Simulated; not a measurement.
# Band extrema and thermoelectric coefficients of BaTe

How do electrons and holes move in BaTe? Find the band edges, their curvature and the transport coefficients against doping.

Method: DFT PBE, scalar-relativistic, plane waves, PseudoDojo norm-conserving pseudopotentials.

The database entry behind the starting cell differs from later determinations by our own check (about 2.5 % short), so it need not match the best structure at ambient conditions.

**1. Starting point**

The structure is cubic, space group Fm-3m (No. 225). Conventional cell: a = 6.820 Å, b = 6.820 Å, c = 6.820 Å, α = 90.00°, β = 90.00°, γ = 90.00°. Nearest to Ba lie 6 Te at 3.41 Å. Nearest to Te lie 6 Ba at 3.41 Å. Farther neighbours and most contacts between anions are not listed.

**2. A first look on a coarse mesh**

A coarse mesh with broad smearing shows cheaply whether there is a gap and how far the cell is from rest. The later settings follow from it.

Input file input.yaml:

```yaml
crystal:
  lattice:
    - [0.0, 3.41, 3.41]
    - [3.41, 0.0, 3.41]
    - [3.41, 3.41, 0.0]
  atoms:
    - { symbol: Ba, position: [0.0, 0.0, 0.0] }
    - { symbol: Te, position: [0.5, 0.5, 0.5] }
kpoints:
  mp_grid: { grid: [4, 4, 4] }
hamiltonian:
  xc: pbe
  pseudopotentials: { kind: nc, accuracy: standard }
scf:
  occupations: { method: gaussian, width: 0.1 }
output:
  forces: true
  stress: true
  eigenvalues: true
```

Started as:

```bash
dft run input.yaml --threads 4 --pin off --max-ram 9216MiB --backend cpu --events-out ev --progress --plain --runs-dir out
```

Numbers of over 12 decimals in the logs are rounded to 6 here.

Output:

```text
Engine: dft, aarch64-unknown-linux-gnu
Pseudopotentials: kind: nc
Pseudopotential: Ba, nc, valence charge 10, recommended cutoff 770 eV (normal), Ba.nc.paw (PseudoDojo's, or run here from an input of PseudoDojo's; its table is named by hamiltonian.pseudopotentials.accuracy)
Pseudopotential: Te, nc, valence charge 16, recommended cutoff 1120 eV (normal), Te.nc.paw (PseudoDojo's, or run here from an input of PseudoDojo's; its table is named by hamiltonian.pseudopotentials.accuracy)
Functional definition: PBE
  parameter kappa = 0.804
  parameter beta = 0.066725
  exchange = pbe_x(kappa = kappa, mu = beta*pi^2/3)
  correlation = pbe_c(beta = beta)
Crystal: 2 atoms, lattice volume = 79.304 Å³
Basis set: ecut = 1120 eV, 6735 PW (Γ), exchange–correlation on 108×108×108 points (8 copies of the dense FFT grid, shifted against one another)
Bands: 17, of which v1, the nominal top of the filled ones, is band 13 counted from 1 (12 counted from 0)
Symmetry: 48 space group operations
Space group: Fm-3m (ITA 225), of the structure as read, at distance tolerance 4.3e-5 Å
k-points: 8 of 64
Non-local potential: Ba, projectors of the file, l = 0: 2, l = 1: 2, l = 2: 2, l = 3: 2
Non-local potential: Te, projectors of the file, l = 0: 3, l = 1: 2, l = 2: 2, l = 3: 2
Initial density: superposition of atomic densities (chi_scale 0.1, normalization cell, long waves kept (reshape's long-wave potential 0.00 eV rms))
Initial wavefunctions: pseudopotential atomic-orbital guess
Functional: x = pbe(κ = 0.804, μ = 0.219515), c = pbe(β = 0.066725)
SCF iter   1: F=—  HF=-3617.432113 eV  |F-HF|=—  |Δ(HF+E_count)|=         —  Δρ=3.39e-2  dr2=1.74e0  ethr=3.10e-3  ⟨swp⟩=13.8  Hψ=1240  notcnv=0
preconditioner: auto → none  [insulator: Δε(μ)=0.593 eV  Ē_g=11.219 eV  σ=0.100 eV  W_gap=1.00  n_scr=14 (ndim 8)  ℏωp=15.6 eV  f_vac=0.000  D(μ)=0.00/eV (n_scr^D=0)  ε∞_Penn≈2.9]
SCF iter   2: F=—  HF=-3616.788579 eV  |F-HF|=—  |Δ(HF+E_count)|=   6.44e-1  Δρ=1.04e-2  dr2=1.45e-1  ethr=3.10e-3  ⟨swp⟩=4.4  Hψ=395  notcnv=0
SCF iter   3: F=—  HF=-3616.771776 eV  |F-HF|=—  |Δ(HF+E_count)|=   1.68e-2  Δρ=5.12e-3  dr2=2.29e-2  ethr=5.57e-4  ⟨swp⟩=2.6  Hψ=204  notcnv=0
SCF iter   4: F=—  HF=-3616.777002 eV  |F-HF|=—  |Δ(HF+E_count)|=   5.23e-3  Δρ=5.61e-4  dr2=2.49e-4  ethr=8.81e-5  ⟨swp⟩=2.0  Hψ=165  notcnv=0
SCF iter   5: F=—  HF=-3616.777267 eV  |F-HF|=—  |Δ(HF+E_count)|=   2.65e-4  Δρ=1.51e-4  dr2=9.59e-6  ethr=9.56e-7  ⟨swp⟩=2.4  Hψ=246  notcnv=0
SCF iter   6: F=—  HF=-3616.777242 eV  |F-HF|=—  |Δ(HF+E_count)|=   2.56e-5  Δρ=4.80e-5  dr2=9.27e-7  ethr=3.69e-8  ⟨swp⟩=2.1  Hψ=241  notcnv=0
SCF iter   7: F=-3616.777241 eV  HF=-3616.777241 eV  |F-HF|=2.04e-8  |Δ(HF+E_count)|=   4.15e-7  Δρ=9.48e-6  dr2=2.98e-8  ethr=3.85e-10  ⟨swp⟩=11.2  Hψ=874  notcnv=0
SCF 1 converged in 7 iterations: F = -3616.777241 eV  dr2 = 2.98e-8
SCF converged after 7 iterations
Free energy (F): -3616.777241 eV
Harris-Foulkes:  -3616.777241 eV  (|F-HF|=2.04e-8)
Internal energy: -3616.777241 eV  (E = F + TS)
E sigma→0 (E₀):  -3616.777241 eV
Fermi energy:    8.104525 eV
--- Per-component energies (eV) ---
  E_band       = -308.428532
  E_kinetic    = 1728.237744
  E_local      = -2631.363112  (includes V_loc(G=0)·N_el)
  E_nonlocal   = -694.871247
  E_hartree    = 921.861553
  E_xc         = -849.394101
  E_vxc        = -554.147230  (∫ρ·V_xc dr)
  E_ewald      = -2091.248078
  E_smearing   = -0.000000  (= −TS)
  E_closure    = 0.000000  (closes the sum)
  Σ components = -3616.777241   (vs F -3616.777241, Δ=0.00e0)
--- Forces (eV/Å), atoms counted from 1 ---
  atom   1  Ba    -0.00000000     0.00000000    -0.00000000
  atom   2  Te     0.00000000    -0.00000000    -0.00000000
  max |Σ_I F_I| component: 7.38e-28 eV/Å
--- Stress (GPa, compression-positive) ---
        3.841125      -0.000000       0.000000
        0.000000       3.841125      -0.000000
       -0.000000       0.000000       3.841125
  P = ⅓ Tr σ = 3.8411 GPa (38.411 kbar)
--- Band table (eV; the first three rows and the last of 8) ---
  k-point 0: bands = [... 9 lower, -2.2675, 7.3929, 7.3929, 7.3929, 10.3512, 10.3512, 10.3512, 10.6975]
  k-point 1: bands = [... 9 lower, -1.7494, 5.9537, 6.6641, 6.6641, 10.5453, 11.1057, 11.1057, 12.6777]
  k-point 2: bands = [... 9 lower, -1.2869, 5.0124, 6.1715, 6.1715, 11.6216, 12.4248, 12.5376, 12.5376]
  k-point 7: bands = [... 9 lower, -1.7467, 6.0262, 6.4756, 6.4756, 10.9360, 10.9360, 12.5220, 12.9008]
```

Wall time 1.1 s (4 threads of Arm Neoverse V1, shared host); peak memory 0.5 GiB; 3.9 s of CPU time.

A gap read on the k-mesh alone can miss the band edges.

This step gave:

* free energy: -3616.7772 eV
* pressure: 3.841 GPa
* energy per atom: -1808.3886 eV
* volume per atom: 39.65 Å³/atom
* VBM k: 0, 0, 0
* CBM k: 0, -0.5, -0.5
* gap on the ground-state mesh: 1.423 eV
* direct gap on the ground-state mesh: 1.766 eV

The cell starts compressed (3.8 GPa), and the mesh shows a gap of 1.42 eV.

**3. Relaxation**

Gaps and masses hang on the geometry, which is therefore relaxed at this level first.

input.yaml, the sections that differ from step 2:

```yaml
kpoints:
  mp_grid: { grid: [8, 8, 8] }
scf:
  occupations: { method: gaussian, width: 0.02 }
relax:
  adjacent_minimum: "off"
  f_tol: 0.005
  max_steps: 80
  cell: { stress_tol: 0.05 }
# crystal, hamiltonian, output: as in step 2
```

Output:

```text
[...]
Crystal: 2 atoms, lattice volume = 79.304 Å³
Basis set: ecut = 1120 eV, 6735 PW (Γ), exchange–correlation on 108×108×108 points (8 copies of the dense FFT grid, shifted against one another)
Bands: 17, of which v1, the nominal top of the filled ones, is band 13 counted from 1 (12 counted from 0)
Symmetry: 48 space group operations
[...]
k-points: 29 of 512
[...]
SCF iter   1: F=—  HF=-3617.457452 eV  |F-HF|=—  |Δ(HF+E_count)|=         —  Δρ=3.40e-2  dr2=1.79e0  ethr=3.10e-3  ⟨swp⟩=15.5  Hψ=5227  notcnv=0
[...]
SCF iter   7: F=-3616.788426 eV  HF=-3616.788426 eV  |F-HF|=2.79e-9  |Δ(HF+E_count)|=   4.20e-7  Δρ=4.06e-6  dr2=1.22e-8  ethr=3.85e-10  ⟨swp⟩=11.5  Hψ=3191  notcnv=0
SCF 1 converged in 7 iterations: F = -3616.788426 eV  dr2 = 1.22e-8
relax step   1: F+E_penalty+E_count = -3616.78842601 eV  Δ(F+E_penalty+E_count) = +0.000e0 eV  max|allowed force component| = 4.049e-28 eV/Å  Δτ_max = 0.0000 Å  P = +3.758 GPa  Ω = 79.304 Å³  (7 SCF iters, dr2 threshold 1.00e-7 eV, accepted)
Crystal: 2 atoms, lattice volume = 89.083 Å³
Basis set: ecut = 1120 eV, 7631 PW (Γ), exchange–correlation on 108×108×108 points (8 copies of the dense FFT grid, shifted against one another)
[...]
iter 1 solved again at ethr=1.43e-4 eV; its pass at ethr=3.10e-3 eV (dr2=3.72e-2 eV) is discarded
[...]
SCF iter   6: F=-3616.880223 eV  HF=-3616.880223 eV  |F-HF|=5.60e-9  |Δ(HF+E_count)|=   1.78e-7  Δρ=3.42e-6  dr2=5.78e-9  ethr=7.69e-10  ⟨swp⟩=5.9  Hψ=1996  notcnv=0
SCF 2 converged in 6 iterations: F = -3616.880223 eV  dr2 = 5.78e-9
relax step   2: F+E_penalty+E_count = -3616.88022287 eV  Δ(F+E_penalty+E_count) = -9.180e-2 eV  max|allowed force component| = 1.937e-28 eV/Å  Δτ_max = 0.0000 Å  P = -0.324 GPa  Ω = 89.083 Å³  energy of the carried Pulay correction = -5.332e-4 eV  (6 SCF iters, dr2 threshold 2.00e-7 eV, accepted)
Crystal: 2 atoms, lattice volume = 88.221 Å³
Basis set: ecut = 1120 eV, 7583 PW (Γ), exchange–correlation on 108×108×108 points (8 copies of the dense FFT grid, shifted against one another)
[...]
SCF iter   4: F=-3616.881288 eV  HF=-3616.881288 eV  |F-HF|=4.05e-9  |Δ(HF+E_count)|=   2.42e-6  Δρ=5.14e-6  dr2=1.58e-8  ethr=7.69e-10  ⟨swp⟩=8.2  Hψ=3113  notcnv=0
SCF 3 converged in 4 iterations: F = -3616.881288 eV  dr2 = 1.58e-8
relax step   3: F+E_penalty+E_count = -3616.88128807 eV  Δ(F+E_penalty+E_count) = -1.065e-3 eV  max|allowed force component| = 1.754e-27 eV/Å  Δτ_max = 0.0000 Å  P = -0.054 GPa  Ω = 88.221 Å³  energy of the carried Pulay correction = -4.901e-4 eV  (4 SCF iters, dr2 threshold 2.00e-7 eV, accepted)
[...]
relax step   4: F+E_penalty+E_count = -3616.88132512 eV  Δ(F+E_penalty+E_count) = -3.705e-5 eV  max|allowed force component| = 2.107e-28 eV/Å  Δτ_max = 0.0000 Å  P = +0.001 GPa  Ω = 88.051 Å³  energy of the carried Pulay correction = -4.815e-4 eV  (4 SCF iters, dr2 threshold 7.29e-9 eV, accepted)
Basis set: ecut = 1120 eV, 7583 PW (Γ), exchange–correlation on 120×120×120 points (8 copies of the dense FFT grid, shifted against one another)
[...]
SCF iter   1: F=—  HF=-3616.881816 eV  |F-HF|=—  |Δ(HF+E_count)|=         —  Δρ=1.17e-4  dr2=6.32e-7  ethr=9.30e-7  ⟨swp⟩=5.3  Hψ=6505  notcnv=0
eigensolver tolerance schedule: the retry pair's looser diagonalisation over-reported the residual by 381.40 of it (diagonalisation noise at 0.13 of the residual, at the tolerance the schedule requests for it); recorded, not acted on — ethr = c·dr2/N_el stays at c = 1.0e-1
[...]
SCF iter   2: F=—  HF=-3616.881777 eV  |F-HF|=—  |Δ(HF+E_count)|=   3.89e-5  Δρ=5.86e-5  dr2=1.55e-7  ethr=2.43e-9  ⟨swp⟩=3.0  Hψ=963  notcnv=0
[...]
SCF iter   4: F=-3616.881777 eV  HF=-3616.881777 eV  |F-HF|=6.05e-11  |Δ(HF+E_count)|=  4.79e-10  Δρ=3.67e-7  dr2=1.55e-11  ethr=1.00e-12  ⟨swp⟩=14.3  Hψ=4160  notcnv=0
SCF 5 converged in 4 iterations: F = -3616.881777 eV  dr2 = 1.55e-11
relax step   5: F+E_penalty+E_count = -3616.88177702 eV  Δ(F+E_penalty+E_count) = -4.519e-4 eV  max|allowed force component| = 6.787e-29 eV/Å  Δτ_max = 0.0000 Å  P = -0.003 GPa  Ω = 88.051 Å³  stress off target by 2.73e-3 GPa  SCF on the basis re-selected at this cell (its energy is not comparable with the rows above)  (4 SCF iters)
basis re-selected at this cell: Δ(F+E_penalty+E_count) = -4.519e-4 eV, ΔP = -0.004 GPa vs the last step (what re-selecting the basis moved, of the pressure what is left beyond the Pulay correction that the steps carried, after the strain that the cell walked since its last selection, with what the two solves' SCF thresholds leave and, on support functions, any second-order correction that the steps lacked; it is no measure of the basis error at this ecutwfc). The dense FFT grid was sized anew with the basis: this SCF ran on 60×60×60 points, the steps before it on 54×54×54, so part of this shift can come from that change (see relax.cell in the input reference). [rest of the remark cut]
SCF converged after 4 iterations
Free energy (F): -3616.881777 eV
[...]
Internal energy: -3616.881777 eV  (E = F + TS)
E sigma→0 (E₀):  -3616.881777 eV
Fermi energy:    7.085641 eV
[...]
--- Stress (GPa, compression-positive) ---
       -0.002730      -0.000000      -0.000000
       -0.000000      -0.002730      -0.000000
       -0.000000      -0.000000      -0.002730
  P = ⅓ Tr σ = -0.0027 GPa (-0.027 kbar)
--- Band table (eV; the first three rows and the last of 29) ---
  k-point 0: bands = [... 9 lower, -3.1805, 6.2582, 6.2582, 6.2582, 9.1278, 9.2811, 9.2811, 9.2811]
  k-point 1: bands = [... 9 lower, -3.0788, 5.7788, 6.0524, 6.0524, 9.2611, 9.4634, 9.4634, 9.7932]
  k-point 2: bands = [... 9 lower, -2.8429, 4.9782, 5.6607, 5.6607, 9.4095, 9.9526, 9.9526, 11.0069]
  k-point 28: bands = [... 9 lower, -2.8057, 5.0764, 5.3829, 5.3829, 9.7839, 9.7839, 11.0690, 11.3501]
--- Relaxed structure (4 steps of the walk, 4 accepted, 1 SCFs on fresh bases) ---
  F+E_penalty+E_count = -3616.88177702 eV   max|allowed force component| = 6.787e-29 eV/Å   (the final SCF, on the basis selected at the relaxed cell)
  cell:  # Å, volume = 88.0507 Å³
    - [0, 3.531026, 3.531026]
    - [3.531026, 0, 3.531026]
    - [3.531026, 3.531026, 0]
  atoms:
    - { symbol: Ba, position: [0, 0, 0] }
    - { symbol: Te, position: [0.5, 0.5, 0.5] }
```

Wall time 18 s (4 threads); peak memory 0.64 GiB; 71 s of CPU time.

Relaxation path:

| step | energy less that of the first step (eV) | largest force component (eV/Å) | pressure (GPa) | volume (Å³) |
| --- | --- | --- | --- | --- |
| 1 | 0.0000 | 0.0000 | 3.76 | 79.30 |
| 2 | -0.0918 | 0.0000 | -0.32 | 89.08 |
| 3 | -0.0929 | 0.0000 | -0.05 | 88.22 |
| 4 | -0.0929 | 0.0000 | 0.00 | 88.05 |
| 5* | -0.0934 | 0.0000 | 0.00 | 88.05 |

Relaxation steps marked * repeat the geometry before them on a plane-wave basis chosen anew for their cell, so energy and pressure can jump there.

Forces are held to the 48 operations that the run works with; a distortion that breaks them can't arise in this run.

| conventional cell, symmetrised | before | after | change |
| --- | --- | --- | --- |
| a (Å) | 6.820 | 7.062 | +3.5 % |
| b (Å) | 6.820 | 7.062 | +3.5 % |
| c (Å) | 6.820 | 7.062 | +3.5 % |
| volume (Å³/atom) | 39.65 | 44.03 | +11.0 % |

Final coordinates:

```xyz
2
Lattice="0.0000 3.5310 3.5310 3.5310 0.0000 3.5310 3.5310 3.5310 0.0000" Properties=species:S:1:pos:R:3 pbc="T T T"
Ba    0.0000    0.0000    0.0000
Te    3.5310    3.5310    3.5310
```

Numbers from this step:

- free energy: -3616.8818 eV
- pressure: -0.002730 GPa
- energy per atom: -1808.4409 eV
- volume per atom: 44.03 Å³/atom
- gap on the ground-state mesh: 1.655 eV
- direct gap on the ground-state mesh: 2.010 eV

The relaxation ends with a pressure of 0.00 GPa.

**4. Relaxation**

This relaxation starts from the cell in which the run before ended, with a plane-wave basis chosen for that cell.

Edit input.yaml of step 3 so:

```diff
@@ -2,5 +2,5 @@
   lattice:
-    - [0.0, 3.41, 3.41]
-    - [3.41, 0.0, 3.41]
-    - [3.41, 3.41, 0.0]
+    - [0.0, 3.5310258575, 3.5310258575]
+    - [3.5310258575, 0.0, 3.5310258575]
+    - [3.5310258575, 3.5310258575, 0.0]
   atoms:
```

Output:

```text
[...]
Crystal: 2 atoms, lattice volume = 88.051 Å³
Basis set: ecut = 1120 eV, 7583 PW (Γ), exchange–correlation on 120×120×120 points (8 copies of the dense FFT grid, shifted against one another)
Bands: 17, of which v1, the nominal top of the filled ones, is band 13 counted from 1 (12 counted from 0)
Symmetry: 48 space group operations
[...]
k-points: 29 of 512
[...]
k-point 28: bands = [... 9 lower, -2.8057, 5.0764, 5.3829, 5.3829, 9.7839, 9.7839, 11.0690, 11.3501]
--- Relaxed structure (1 steps of the walk, 1 accepted, 1 SCFs on fresh bases) ---
[...]
cell:  # Å, volume = 88.0507 Å³
    - [0.0, 3.5310258575, 3.5310258575]
    - [3.5310258575, 0.0, 3.5310258575]
    - [3.5310258575, 3.5310258575, 0.0]
  atoms:
    - { symbol: Ba, position: [0.0, 0.0, 0.0] }
    - { symbol: Te, position: [0.5, 0.5, 0.5] }
[key lines of the parts left out:]
SCF converged after 5 iterations
Free energy (F): -3616.881777 eV
Fermi energy:    7.085639 eV
P = ⅓ Tr σ = -0.0027 GPa (-0.027 kbar)
```

Elapsed: 8.8 s, on 4 threads; peak memory 0.65 GiB; 34 s of CPU time.

Little changed from the start: no atom moved by 0.005 Å and no cell edge by 0.1 %.

This step gave:

```yaml
pressure: -0.002729 GPa
```

**5. Tight relaxation**

The runs that follow take small differences, which need a base closer to rest than an ordinary relaxation gives.

input.yaml, the sections that differ from step 4:

```yaml
scf:
  occupations: { method: fixed }
relax:
  adjacent_minimum: "off"
  f_tol: 0.001
  max_steps: 60
  cell: { stress_tol: 0.01 }
# crystal, kpoints, hamiltonian, output: as in step 4
```

Output:

```text
[...]
Crystal: 2 atoms, lattice volume = 88.051 Å³
Basis set: ecut = 1120 eV, 7583 PW (Γ), exchange–correlation on 120×120×120 points (8 copies of the dense FFT grid, shifted against one another)
Bands: 17, of which v1, the nominal top of the filled ones, is band 13 counted from 1 (12 counted from 0)
Symmetry: 48 space group operations
[...]
k-points: 29 of 512
[...]
k-point 28: bands = [... 9 lower, -2.8057, 5.0764, 5.3829, 5.3829, 9.7839, 9.7839, 11.0690, 11.3501]
--- Relaxed structure (1 steps of the walk, 1 accepted, 1 SCFs on fresh bases) ---
[...]
cell:  # Å, volume = 88.0507 Å³
    - [0.0, 3.5310258575, 3.5310258575]
    - [3.5310258575, 0.0, 3.5310258575]
    - [3.5310258575, 3.5310258575, 0.0]
  atoms:
    - { symbol: Ba, position: [0.0, 0.0, 0.0] }
    - { symbol: Te, position: [0.5, 0.5, 0.5] }
[key lines of the parts left out:]
SCF converged after 5 iterations
Free energy (F): -3616.881777 eV
Fermi energy:    6.258155 eV
P = ⅓ Tr σ = -0.0027 GPa (-0.027 kbar)
```

Elapsed: 8.8 s, on 4 threads; peak memory 0.65 GiB; 34 s of CPU time.

Little changed from the start: no atom moved by 0.005 Å and no cell edge by 0.1 %.

Numbers from this step:

| Property | Result |
| --- | --- |
| pressure | -0.002730 GPa |

[end of part 1 of 2]

[Launcher and loader lines and one remark on files are left out of these logs.]

[Logs are printed without paths, hosts, clocks, repeated set-up lines and the standing remarks that a program may print on its own settings, such as how far it seeks lower states.]

[Hosts, paths, dates, database ids (printed as entryN), source tags and the programs' standing remarks are cut or masked in the printed files.]
